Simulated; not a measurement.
**SiC (Moissanite 3C) under biaxial strain, [111] free**

How do the gap, the valleys and the masses of SiC (Moissanite 3C) change in a film strained to its substrate, grown along [111]? The cell was relaxed beforehand at this level; its volume lies 0.1 % under that of the starting entry.

Calculated with an electronic-structure code; DFT r2SCAN, scalar-relativistic, plane waves, PAW; PAW set soft_1.

## (1) The starting structure

Symmetry: F-43m, No. 216, cubic system. Conventional cell: a = 4.357 Å, b = 4.357 Å, c = 4.357 Å, α = 90.00°, β = 90.00°, γ = 90.00°. Nearest to Si lie 4 C at 1.89 Å. C has 4 Si at 1.89 Å nearest. Farther neighbours are not listed.

Structure file:

```cif
data_structure
_symmetry_space_group_name_H-M 'F-43m'
_symmetry_Int_Tables_number 216
_cell_length_a 4.3567
_cell_length_b 4.3567
_cell_length_c 4.3567
_cell_angle_alpha 90.000
_cell_angle_beta 90.000
_cell_angle_gamma 90.000
_cell_volume 82.69
loop_
_atom_site_label
_atom_site_type_symbol
_atom_site_symmetry_multiplicity
_atom_site_Wyckoff_symbol
_atom_site_fract_x
_atom_site_fract_y
_atom_site_fract_z
_atom_site_occupancy
Si1 Si 4 a 0.00000 0.00000 0.00000 1
C1 C 4 c 0.25000 0.25000 0.25000 1
```

## (2) Tight relaxation

The runs that follow take small differences, which need a base closer to rest than an ordinary relaxation gives.

input.yaml

```yaml
crystal:
  lattice:
    - [0.0, 2.1783313211, 2.1783313211]
    - [2.1783313211, 0.0, 2.1783313211]
    - [2.1783313211, 2.1783313211, 0.0]
  atoms:
    - { symbol: Si, position: [0.0, 0.0, 0.0] }
    - { symbol: C, position: [0.75, 0.75, 0.75] }
kpoints:
  mp_grid: { grid: [8, 8, 8] }
hamiltonian:
  xc: r2scan
  pseudopotentials: { kind: paw, paw: { folder: soft_1 } }
scf:
  occupations: { method: fixed }
output:
  forces: true
  stress: true
  eigenvalues: true
relax:
  adjacent_minimum: "off"
  f_tol: 0.001
  max_steps: 60
  cell: { stress_tol: 0.01 }
```

On the command line:

```console
$ dft run input.yaml --threads 4 --pin off --max-ram 9216MiB --backend cpu --events-out ev --progress --plain --runs-dir out
```

Numbers of over 12 decimals in the logs are rounded to 6 here.

The log of the run:

```text
Engine: dft, x86_64-unknown-linux-gnu
Pseudopotentials: kind: paw
Pseudopotential: Si, paw, valence charge 4, recommended cutoff 500 eV (meta_gga), soft_1/Si.paw
Pseudopotential: C, paw, valence charge 4, recommended cutoff 500 eV (meta_gga), soft_1/C.paw
Functional definition: r2SCAN
  parameter k0 = 0.174
  parameter k1 = 0.065
  parameter a1 = 4.9479
[...]
--- Relaxed structure (1 steps of the walk, 1 accepted, 1 SCFs on fresh bases) ---
  F+E_penalty+E_count = -891.32933789 eV   max|allowed force component| = 3.423e-16 eV/Å   (the final SCF, on the basis selected at the relaxed cell)
  cell:  # Å, volume = 20.6729 Å³
    - [0.0, 2.1783313211, 2.1783313211]
    - [2.1783313211, 0.0, 2.1783313211]
    - [2.1783313211, 2.1783313211, 0.0]
  atoms:
    - { symbol: Si, position: [0.0, 0.0, 0.0] }
    - { symbol: C, position: [0.75, 0.75, 0.75] }
[key lines of the parts left out:]
SCF converged after 4 iterations
Free energy (F): -891.329338 eV
Fermi energy:    9.376792 eV
P = ⅓ Tr σ = -0.0030 GPa (-0.030 kbar)
```

Elapsed: 4 s, on 4 threads of Intel Xeon at 2.50GHz (Skylake/Cascade Lake), shared host; peak memory 0.37 GiB.

Little changed from the start: no atom moved by 0.005 Å and no cell edge by 0.1 %.

This step gave:

- free energy: -891.3293 eV
- pressure: -0.003011 GPa
- energy per atom: -445.6647 eV
- volume per atom: 10.34 Å³/atom
- VBM k: 0, 0, 0
- CBM k: 0, -0.5, -0.5
- gap on the ground-state mesh: 1.711 eV
- direct gap on the ground-state mesh: 5.051 eV

## (3) Cell, strain +0 %

A self-consistent run at this geometry gives its density, potential and energy.

The unstrained member of the series.

input.yaml, the sections that differ from step 2:

```yaml
scf:
  occupations: { method: gaussian, width: 0.02 }
# crystal, kpoints, hamiltonian, output: as in step 2
# relax: removed
```

The log of the run:

```text
[...]
Crystal: 2 atoms, lattice volume = 20.673 Å³
Basis set: ecut = 500 eV, 531 PW (Γ), exchange–correlation on 96×96×96 points (64 copies of the dense FFT grid, shifted against one another)
Bands: 8, of which v1, the nominal top of the filled ones, is band 4 counted from 1 (3 counted from 0)
Symmetry: 24 space group operations
[...]
k-points: 29 of 512 (time reversal used)
[...]
Free energy (F): -891.329338 eV
[...]
Internal energy: -891.329338 eV  (E = F + TS)
E sigma→0 (E₀):  -891.329338 eV
Fermi energy:    10.232056 eV
[...]
--- Stress (GPa, compression-positive) ---
       -0.003153       0.000000      -0.000000
        0.000000      -0.003153       0.000000
       -0.000000       0.000000      -0.003153
  P = ⅓ Tr σ = -0.0032 GPa (-0.032 kbar)
--- Band table (eV; the first three rows and the last of 29) ---
[...]
[key lines of the parts left out:]
SCF converged after 7 iterations
```

It took 2.8 s on 4 threads; peak memory 0.35 GiB.

The pressure is 0.00 GPa.

The run ends at a pressure of 0.00 GPa.

## (4) Band edges, strain +0 %

The curvature is taken from levels at small steps around each extremum, in 13 directions and at two step lengths.

input.yaml, the sections that differ from step 3:

```yaml
scf:
  occupations: { method: gaussian, width: 0.01 }
  n_extra_bands: 8
output:
  eigenvalues: true
  eigenstates:
    kpoints:
      - [0.0, -0.5, -0.5]
      - [0.0, -0.497226462, -0.497226462]
      - [0.002773538, -0.5, -0.497226462]
      - [0.002773538, -0.497226462, -0.5]
      - [0.001961187, -0.498038813, -0.496077626]
      - [-0.001961187, -0.498038813, -0.5]
      - [0.001961187, -0.496077626, -0.498038813]
      - [-0.001961187, -0.5, -0.498038813]
      [... 98 more points cut here ...]
checkpoint:
  read: start.run
  write: ck
  compress: false
  write_wavefunctions: false
  write_every: 100000
# crystal, kpoints, hamiltonian: as in step 3
```

The log of the run:

```text
[...]
Crystal: 2 atoms, lattice volume = 20.673 Å³
Basis set: ecut = 500 eV, 531 PW (Γ), exchange–correlation on 96×96×96 points (64 copies of the dense FFT grid, shifted against one another)
Bands: 12, of which v1, the nominal top of the filled ones, is band 4 counted from 1 (3 counted from 0)
Symmetry: 24 space group operations
[...]
k-points: 29 of 512 (time reversal used)
[...]
Fermi energy:    10.232065 eV
[...]
--- Band table (eV; the first three rows and the last of 29) ---
  k-point 0: bands = [-6.8163, 9.3768, 9.3768, 9.3768, 16.1743, 17.2273, 17.2273, 17.2273, ... 4 higher]
  k-point 1: bands = [-6.5007, 7.8299, 9.1663, 9.1663, 16.4121, 17.5995, 17.5995, 17.8475, ... 4 higher]
  k-point 2: bands = [-5.5803, 4.9004, 8.7404, 8.7404, 15.9225, 17.8541, 17.8541, 19.5279, ... 4 higher]
  k-point 28: bands = [-1.5066, 2.1317, 4.1922, 4.5552, 15.0924, 19.4835, 19.6018, 19.8336, ... 4 higher]
[key lines of the parts left out:]
SCF converged after 2 iterations
Free energy (F): -891.329338 eV
```

The job ended after 3.1 s (4 threads; peak memory 0.33 GiB; 8.9 s of CPU time).

Principal masses from central differences at 0.008 and 0.03 1/Å; none where several bands meet, where no mass tensor could be fitted or where the gap at the point is too small for a parabola. Band extrema:

```
      band  point  k1    k2    k3  valleys in the zone  degeneracy  E - E_VBM (eV)  direct gap there (eV)  m1 (m_e)  m2 (m_e)  m3 (m_e)  DOS mass of one valley (m_e)  conductivity mass (m_e)  non-parabolicity (1/eV)
conduction      X   0  -0.5  -0.5                    3           1            1.71                  5.051     0.226     0.226     0.641                          0.32                    0.288                        -
   valence      Γ   0     0     0                    1           3               0                  6.798         -         -         -                             -                        -                        -
```

The gap is 1.710 eV. Spin–orbit coupling, left out, would remix the top valence bands.

## (5) Cell, strain -0.5 %

The strain in the plane is imposed. The free axis is adjusted in a few runs until its stress vanishes, with the ions relaxed where symmetry leaves them free; the last run is shown.

input.yaml, the sections that differ from step 4:

```yaml
crystal:
  lattice:
    - [0.0086596323, 2.1760992968, 2.1760992968]
    - [2.1760992968, 0.0086596323, 2.1760992968]
    - [2.1760992968, 2.1760992968, 0.0086596323]
  atoms:
    - { symbol: Si, position: [0.0, 0.0, 0.0] }
    - { symbol: C, position: [0.75, 0.75, 0.75] }
scf:
  occupations: { method: gaussian, width: 0.02 }
output:
  forces: true
  stress: true
  eigenvalues: true
relax:
  adjacent_minimum: "off"
  f_tol: 0.001
  max_steps: 60
# kpoints, hamiltonian: as in step 4
# checkpoint: removed
```

The log of the run:

```text
[...]
-1.058563      -1.058563       2.099704
  P = ⅓ Tr σ = 2.0997 GPa (20.997 kbar)
--- Band table (eV; the first three rows and the last of 65) ---
[...]
--- Relaxed structure (4 steps of the walk, 4 accepted, 0 SCFs on fresh bases) ---
  F+E_penalty+E_count = -891.32732960 eV   max|allowed force component| = 1.459e-6 eV/Å
  atoms:
    - { symbol: Si, position: [-0.000181721, -0.000181721, -0.000181721] }
    - { symbol: C, position: [0.750182, 0.750182, 0.750182] }
[key lines of the parts left out:]
SCF converged after 2 iterations
Free energy (F): -891.327330 eV
Fermi energy:    10.352697 eV
```

Wall time 9.9 s (4 threads); peak memory 0.39 GiB; 30 s of CPU time.

Hardly anything moved in the relaxation; the energy changed by under 0.2 meV an atom.

With a free strain of +0.10 %, built into this cell, the stress on the free axis is gone.

## (6) Band edges, strain -0.5 %

input.yaml

```yaml
crystal:
  lattice:
    - [0.0086596323, 2.1760992968, 2.1760992968]
    - [2.1760992968, 0.0086596323, 2.1760992968]
    - [2.1760992968, 2.1760992968, 0.0086596323]
  atoms:
    - { symbol: Si, position: [-0.0001817209, -0.0001817209, -0.0001817209] }
    - { symbol: C, position: [0.7501817209, 0.7501817209, 0.7501817209] }
kpoints:
  mp_grid: { grid: [8, 8, 8] }
hamiltonian:
  xc: r2scan
  pseudopotentials: { kind: paw, paw: { folder: soft_1 } }
scf:
  occupations: { method: gaussian, width: 0.01 }
  n_extra_bands: 8
output:
  eigenvalues: true
  eigenstates:
    kpoints:
      - [0.0, 0.5, 0.5]
      - [1.1026e-05, 0.502770696, 0.502770696]
      - [0.002770696, 0.500011026, 0.502770696]
      - [0.002770696, 0.502770696, 0.500011026]
      - [0.001966974, 0.501966974, 0.503918355]
      - [-0.001951381, 0.501951381, 0.5]
      - [0.001966974, 0.503918355, 0.501966974]
      - [-0.001951381, 0.5, 0.501951381]
      [... 151 more points cut here ...]
checkpoint:
  read: start.run
  write: ck
  compress: false
  write_wavefunctions: false
  write_every: 100000
```

The log of the run:

```text
[...]
Crystal: 2 atoms, lattice volume = 20.486 Å³
Basis set: ecut = 500 eV, 531 PW (Γ), exchange–correlation on 96×96×96 points (64 copies of the dense FFT grid, shifted against one another)
Bands: 12, of which v1, the nominal top of the filled ones, is band 4 counted from 1 (3 counted from 0)
Symmetry: 6 space group operations
[...]
k-points: 65 of 512 (time reversal used)
[...]
Fermi energy:    10.352733 eV
[...]
--- Band table (eV; the first three rows and the last of 65) ---
  k-point 0: bands = [-6.7747, 9.4510, 9.5110, 9.5110, 16.3872, 17.3341, 17.4546, 17.4546, ... 4 higher]
  k-point 1: bands = [-6.4559, 7.9591, 9.2475, 9.2965, 16.5836, 17.7184, 17.8265, 18.0952, ... 4 higher]
  k-point 2: bands = [-5.5256, 5.0164, 8.8228, 8.8622, 16.0935, 17.9775, 18.0563, 19.7468, ... 4 higher]
  k-point 64: bands = [-3.1559, 0.5873, 8.4213, 8.4213, 15.6492, 17.3301, 17.3301, 20.5072, ... 4 higher]
[key lines of the parts left out:]
SCF converged after 2 iterations
Free energy (F): -891.327330 eV
```

The job ended after 4.6 s (4 threads; peak memory 0.35 GiB; 15 s of CPU time).

Principal masses from central differences at 0.008 and 0.03 1/Å; none where several bands meet, where no mass tensor could be fitted or where the gap at the point is too small for a parabola; further search points (duplicates, points on the flank of a listed extremum, points without a mass tensor) are left out. Band extrema:

```
      band  point  k1   k2   k3  valleys in the zone  degeneracy  E - E_VBM (eV)  direct gap there (eV)  m1 (m_e)  m2 (m_e)  m3 (m_e)  DOS mass of one valley (m_e)  conductivity mass (m_e)  non-parabolicity (1/eV)
conduction      X   0  0.5  0.5                    3           1           1.683                  5.026      0.22     0.231     0.638                         0.319                    0.287                        -
   valence      Γ   0    0    0                    1           2               0                  6.876         -         -         -                             -                        -                        -
```

The gap is 1.683 eV, -27 meV against the first member of the series.

## (7) Cell, strain +0.5 %

input.yaml, the sections that differ from step 6:

```yaml
crystal:
  lattice:
    - [-0.0086034982, 2.1806194795, 2.1806194795]
    - [2.1806194795, -0.0086034982, 2.1806194795]
    - [2.1806194795, 2.1806194795, -0.0086034982]
  atoms:
    - { symbol: Si, position: [0.0, 0.0, 0.0] }
    - { symbol: C, position: [0.75, 0.75, 0.75] }
scf:
  occupations: { method: gaussian, width: 0.02 }
output:
  forces: true
  stress: true
  eigenvalues: true
relax:
  adjacent_minimum: "off"
  f_tol: 0.001
  max_steps: 60
# kpoints, hamiltonian: as in step 6
# checkpoint: removed
```

The log of the run:

```text
[...]
Crystal: 2 atoms, lattice volume = 20.861 Å³
Basis set: ecut = 500 eV, 531 PW (Γ), exchange–correlation on 96×96×96 points (64 copies of the dense FFT grid, shifted against one another)
Bands: 8, of which v1, the nominal top of the filled ones, is band 4 counted from 1 (3 counted from 0)
Symmetry: 6 space group operations
[...]
1.010966       1.010966      -2.021016
  P = ⅓ Tr σ = -2.0210 GPa (-20.210 kbar)
--- Band table (eV; the first three rows and the last of 65) ---
[...]
--- Relaxed structure (4 steps of the walk, 4 accepted, 0 SCFs on fresh bases) ---
  F+E_penalty+E_count = -891.32736721 eV   max|allowed force component| = 1.574e-4 eV/Å
  atoms:
    - { symbol: Si, position: [0.000169846, 0.000169846, 0.000169846] }
    - { symbol: C, position: [0.749830, 0.749830, 0.749830] }
[key lines of the parts left out:]
SCF converged after 2 iterations
Free energy (F): -891.327367 eV
Fermi energy:    10.139786 eV
```

Wall time 11 s (4 threads); peak memory 0.39 GiB; 29 s of CPU time.

No atom moved by 0.005 Å in the relaxation.

With a free strain of -0.09 %, built into this cell, the stress on the free axis is gone.

## (8) Band edges, strain +0.5 %

input.yaml

```yaml
crystal:
  lattice:
    - [-0.0086034982, 2.1806194795, 2.1806194795]
    - [2.1806194795, -0.0086034982, 2.1806194795]
    - [2.1806194795, 2.1806194795, -0.0086034982]
  atoms:
    - { symbol: Si, position: [0.0001698458, 0.0001698458, 0.0001698458] }
    - { symbol: C, position: [0.7498301542, 0.7498301542, 0.7498301542] }
kpoints:
  mp_grid: { grid: [8, 8, 8] }
hamiltonian:
  xc: r2scan
  pseudopotentials: { kind: paw, paw: { folder: soft_1 } }
scf:
  occupations: { method: gaussian, width: 0.01 }
  n_extra_bands: 8
output:
  eigenvalues: true
  eigenstates:
    kpoints:
      - [0.0, 0.5, 0.5]
      - [-1.0954e-05, 0.502776451, 0.502776451]
      - [0.002776451, 0.499989046, 0.502776451]
      - [0.002776451, 0.502776451, 0.499989046]
      - [0.001955501, 0.501955501, 0.503926495]
      - [-0.001970993, 0.501970993, 0.5]
      - [0.001955501, 0.503926495, 0.501955501]
      - [-0.001970993, 0.5, 0.501970993]
      [... 98 more points cut here ...]
checkpoint:
  read: start.run
  write: ck
  compress: false
  write_wavefunctions: false
  write_every: 100000
```

The log of the run:

```text
[...]
Crystal: 2 atoms, lattice volume = 20.861 Å³
Basis set: ecut = 500 eV, 531 PW (Γ), exchange–correlation on 96×96×96 points (64 copies of the dense FFT grid, shifted against one another)
Bands: 12, of which v1, the nominal top of the filled ones, is band 4 counted from 1 (3 counted from 0)
Symmetry: 6 space group operations
[...]
k-points: 65 of 512 (time reversal used)
[...]
Fermi energy:    10.139884 eV
[...]
--- Band table (eV; the first three rows and the last of 65) ---
  k-point 0: bands = [-6.8574, 9.2452, 9.2452, 9.3006, 15.9376, 17.0034, 17.0034, 17.1460, ... 4 higher]
  k-point 1: bands = [-6.5451, 7.7022, 9.0387, 9.0839, 16.2242, 17.3754, 17.4780, 17.6236, ... 4 higher]
  k-point 2: bands = [-5.6345, 4.7861, 8.6210, 8.6568, 15.7482, 17.6532, 17.7310, 19.3143, ... 4 higher]
  k-point 64: bands = [-3.2196, 0.4997, 8.1182, 8.1182, 15.0685, 16.9112, 16.9112, 20.1108, ... 4 higher]
[key lines of the parts left out:]
SCF converged after 2 iterations
Free energy (F): -891.327367 eV
```

Wall time 4.2 s (4 threads); peak memory 0.34 GiB.

Principal masses from central differences at 0.008 and 0.03 1/Å; none where several bands meet, where no mass tensor could be fitted or where the gap at the point is too small for a parabola. Band extrema:

```
      band  point  k1   k2   k3  valleys in the zone  degeneracy  E - E_VBM (eV)  direct gap there (eV)  m1 (m_e)  m2 (m_e)  m3 (m_e)  DOS mass of one valley (m_e)  conductivity mass (m_e)  non-parabolicity (1/eV)
conduction      X   0  0.5  0.5                    3           1           1.679                  5.003     0.221     0.232     0.644                         0.321                    0.289                        -
   valence      Γ   0    0    0                    1           1               0                  6.637       0.2      1.66      1.66                          0.82                    0.483                        -
```

The gap is 1.679 eV, -32 meV against the first member of the series.

## (9) Cell, strain -1 %

input.yaml, the sections that differ from step 8:

```yaml
crystal:
  lattice:
    - [0.0172730295, 2.1738210373, 2.1738210373]
    - [2.1738210373, 0.0172730295, 2.1738210373]
    - [2.1738210373, 2.1738210373, 0.0172730295]
  atoms:
    - { symbol: Si, position: [0.0, 0.0, 0.0] }
    - { symbol: C, position: [0.75, 0.75, 0.75] }
scf:
  occupations: { method: gaussian, width: 0.02 }
output:
  forces: true
  stress: true
  eigenvalues: true
relax:
  adjacent_minimum: "off"
  f_tol: 0.001
  max_steps: 60
# kpoints, hamiltonian: as in step 8
# checkpoint: removed
```

The log of the run:

```text
[...]
Crystal: 2 atoms, lattice volume = 20.300 Å³
Basis set: ecut = 500 eV, 531 PW (Γ), exchange–correlation on 96×96×96 points (64 copies of the dense FFT grid, shifted against one another)
Bands: 8, of which v1, the nominal top of the filled ones, is band 4 counted from 1 (3 counted from 0)
Symmetry: 6 space group operations
[...]
-2.153237      -2.153237       4.306284
  P = ⅓ Tr σ = 4.3063 GPa (43.063 kbar)
--- Band table (eV; the first three rows and the last of 65) ---
[...]
--- Relaxed structure (4 steps of the walk, 4 accepted, 0 SCFs on fresh bases) ---
  F+E_penalty+E_count = -891.32117953 eV   max|allowed force component| = 2.320e-4 eV/Å
  atoms:
    - { symbol: Si, position: [-0.000373913, -0.000373913, -0.000373913] }
    - { symbol: C, position: [0.750374, 0.750374, 0.750374] }
[key lines of the parts left out:]
SCF converged after 2 iterations
Free energy (F): -891.321180 eV
Fermi energy:    10.475043 eV
```

The job ended after 9.9 s (4 threads; peak memory 0.39 GiB; 29 s of CPU time).

No atom moved by 0.005 Å in the relaxation.

With a free strain of +0.19 %, built into this cell, the stress on the free axis is gone.

[end of part 1 of 3]

[Launcher and loader lines and one remark on files are left out of these logs.]

[Logs are printed without paths, hosts, clocks, repeated set-up lines and the standing remarks that a program may print on its own settings, such as how far it seeks lower states.]

[Hosts, paths, dates, database ids (printed as entryN), source tags and the programs' standing remarks are cut or masked in the printed files.]
